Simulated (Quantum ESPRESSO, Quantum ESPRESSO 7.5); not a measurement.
# Work function and surface energy of Au(110) against thickness

Wanted: a thickness series of Au(110), driven from Python.

Method: plane-wave DFT, PBE, GBRV ultrasoft pseudopotentials, in Quantum ESPRESSO 7.5.

The experiments to compare with:

“Anisotropic work function of elemental crystals” (2019, arxiv:1902.07811) quotes from earlier work for Au (clean (110) face, which reconstructs): work function (clean (110) face, which reconstructs) 5.16 eV.

Report form: the programs' logs are mostly left out.

### 1. The structure

The cell holds 8 atoms: 8 Au. Cell: a = 4.080 Å, b = 2.885 Å, c = 25.097 Å, α = 90.0°, β = 90.0°, γ = 90.0°. It derives from Au. Vacuum lies along c.

Structure file:

```
CELL_PARAMETERS angstrom
4.08000 0.00000 0.00000
0.00000 2.88500 0.00000
0.00000 0.00000 25.09748
ATOMIC_POSITIONS crystal
Au 0.50000 0.50000 0.29883
Au 0.00000 0.00000 0.35631
Au 0.50000 0.50000 0.41379
Au 0.00000 0.00000 0.47126
Au 0.50000 0.50000 0.52874
Au 0.00000 0.00000 0.58621
Au 0.50000 0.50000 0.64369
Au 0.00000 0.00000 0.70117
```

### 2. Running the series

ASE writes the inputs, starts pw.x and reads the results. Under ESM bc1 the zero of energy of a symmetric slab is the vacuum, so the work function is minus the Fermi level.

Input file run.py:

```python
import json
import numpy as np
from ase.build import fcc110
from ase.calculators.espresso import Espresso, EspressoProfile

profile = EspressoProfile(command='mpirun -n 4 pw.x -nk 4', pseudo_dir='../pseudo')
pseudopotentials = {'Au': 'au_pbe_v1.uspp.F.UPF'}
system = {'ecutwfc': 40, 'ecutrho': 200, 'occupations': 'smearing', 'smearing': 'mv', 'degauss': 0.02}


def calculator(name, kpts, **extra):
    data = dict(control=dict(tprnfor=True, verbosity='high', disk_io='none'),
                system=system | extra,
                electrons=dict(conv_thr=1e-07, mixing_beta=0.4, mixing_mode='local-TF',
                               electron_maxstep=100))
    return Espresso(profile=profile, directory=name, pseudopotentials=pseudopotentials, kpts=kpts, input_data=data)


def centre(atoms):
    z = atoms.positions[:, 2]
    atoms.positions[:, 2] -= (z.max() + z.min()) / 2  # ESM wants the slab about z = 0
    return atoms


rows = []
for n in [3, 4, 5, 6, 7, 8]:
    slab = centre(fcc110('Au', size=(1, 1, n), a=4.08, vacuum=7.5, periodic=True))
    slab.set_initial_magnetic_moments([0.0] * n)
    slab.calc = calculator(f'n{n}', (8, 10, 1), assume_isolated='esm', esm_bc='bc1')
    energy = slab.get_potential_energy()
    work = -slab.calc.get_fermi_level()
    force = slab.get_forces()[-1, 2]
    rows.append([n, energy, work, force])
    print(f'{n} layers: E = {energy:.5f} eV, work function {work:.3f} eV, force on the top atom {force:+.3f} eV/A')

n, energy = np.array(rows)[:, :2].T
slope, offset = np.polyfit(n[1:], energy[1:], 1)
area = np.linalg.norm(np.cross(*slab.cell[:2]))
gamma = offset / (2 * area) * 16.0218
print(f'bulk energy from the slope {slope:.5f} eV an atom; unrelaxed surface energy {gamma:.3f} J/m^2')
json.dump(dict(rows=rows, slope=slope, gamma=gamma), open('result.json', 'w'))
```

Launch:

```sh
$ OMP_NUM_THREADS=1 python run.py
```

Wall time 13 min (4 MPI ranks of Arm Neoverse V2, shared host); peak memory 1.3 GiB.

This step gave:

- surface energy: 0.9027 J/m²
- work function of the thickest slab: 5.008 eV

The work function by layers:

```
layers  work function (eV)
  3.00                5.18
  4.00                4.99
  5.00                5.01
  6.00                5.00
  7.00                4.97
  8.00                5.01
```

The force on the top atom along the normal by layers:

```
layers  force on the top atom along the normal (eV/Å)
  3.00                                         0.0811
  4.00                                         0.0177
  5.00                                         0.0694
  6.00                                         0.0359
  7.00                                         0.0159
  8.00                                         0.0290
```

Table of energy less the bulk line's slope by layers:

```
layers  energy less the bulk line's slope (meV)
  3.00                                     1276
  4.00                                     1341
  5.00                                     1304
  6.00                                     1342
  7.00                                     1306
  8.00                                     1339
```

### 3. Running the series: LDA, GBRV ultrasoft

Level of this step: plane-wave DFT, LDA, GBRV ultrasoft pseudopotentials (Quantum ESPRESSO 7.5).

run.py, as its differences from the input of step 2:

```diff
@@ -6,3 +6,3 @@
 profile = EspressoProfile(command='mpirun -n 4 pw.x -nk 4', pseudo_dir='../pseudo')
-pseudopotentials = {'Au': 'au_pbe_v1.uspp.F.UPF'}
+pseudopotentials = {'Au': 'au_lda_v1.uspp.F.UPF'}
 system = {'ecutwfc': 40, 'ecutrho': 200, 'occupations': 'smearing', 'smearing': 'mv', 'degauss': 0.02}
```

Launch:

```sh
$ OMP_NUM_THREADS=1 python run.py
```

It took 14 min on 4 MPI ranks; peak memory 1.3 GiB.

This step gave:

| Property | Result |
| --- | --- |
| surface energy | 1.567 J/m² |
| work function of the thickest slab | 5.403 eV |

Work function against layers:

```
layers  work function (eV)
  3.00                5.58
  4.00                5.39
  5.00                5.41
  6.00                5.40
  7.00                5.38
  8.00                5.40
```

The force on the top atom along the normal by layers:

```
layers  force on the top atom along the normal (eV/Å)
  3.00                                         -0.735
  4.00                                         -0.783
  5.00                                         -0.732
  6.00                                         -0.769
  7.00                                         -0.786
  8.00                                         -0.792
```

Energy less the bulk line's slope against layers:

```
layers  energy less the bulk line's slope (meV)
  3.00                                     2255
  4.00                                     2316
  5.00                                     2280
  6.00                                     2317
  7.00                                     2282
  8.00                                     2315
```

### 4. A check by hand

γ = (E_N − N e_bulk)/(2A). The excess of the thickest slab is 1.339 eV and A = 11.771 Å²: 1.339/(2 × 11.771) × 16.02 = 0.91 J/m² (1 eV/Å² = 16.02 J/m²); the fit's intercept gives 0.90.

### 5. Summary of results

```json
{
 "work function of the thickest slab, PBE, GBRV ultrasoft": "5.01 eV",
 "unrelaxed surface energy, PBE, GBRV ultrasoft": "0.90 J/m²",
 "work function of the thickest slab, LDA, GBRV ultrasoft": "5.40 eV",
 "unrelaxed surface energy, LDA, GBRV ultrasoft": "1.57 J/m²"
}
```

The thickest slab gives a work function of 5.01 eV and the series an unrelaxed surface energy of 0.90 J/m² (PBE, GBRV ultrasoft). The work function swings by 0.20 eV over 3 to 8 layers and by 0.03 eV over the last step; confined states crossing the Fermi level and the finite mesh both contribute. From 4 layers on it stays within 0.1 eV. The top atom feels almost no force. Experiment, extrapolated from the liquid and averaged over faces, gives a surface energy of 1.50 J/m² (arxiv:0801.1077, 2008); the value here lies under it, as is usual for gradient-corrected functionals. The slabs are cut from the bulk at the tabulated lattice constant and not relaxed; the surface energy comes from a straight line through the energies of all but the thinnest slab. Spin-orbit coupling is left out; depending on the atoms that carry the levels of interest, it can split and shift them by tenths of an eV to an eV or more.

Calculation against experiment:

```
                                                 quantity  measured        PBE, GBRV        LDA, GBRV
work function (clean (110) face, which reconstructs) (eV)      5.16  5.01 (-0.15 eV)  5.40 (+0.24 eV)
```

Measured values from arxiv:1902.07811 (2019).

How well it matches: The grades are ours: good and fair within 3 and 7 % for the work function. Other measurements of the same face can differ from the value quoted by 0.1 to 0.2 eV.

[Logs are printed without paths, hosts, clocks, repeated set-up lines and the standing remarks that a program may print on its own settings, such as how far it seeks lower states.]

[Hosts, paths, dates, database ids (printed as entryN), source tags and the programs' standing remarks are cut or masked in the printed files.]

[Maps of the electrostatic potential energy from the unnamed code leave out the sawtooth potential of an applied field or a dipole correction, so their vacuum need not be flat; planar profiles and work functions include it.]
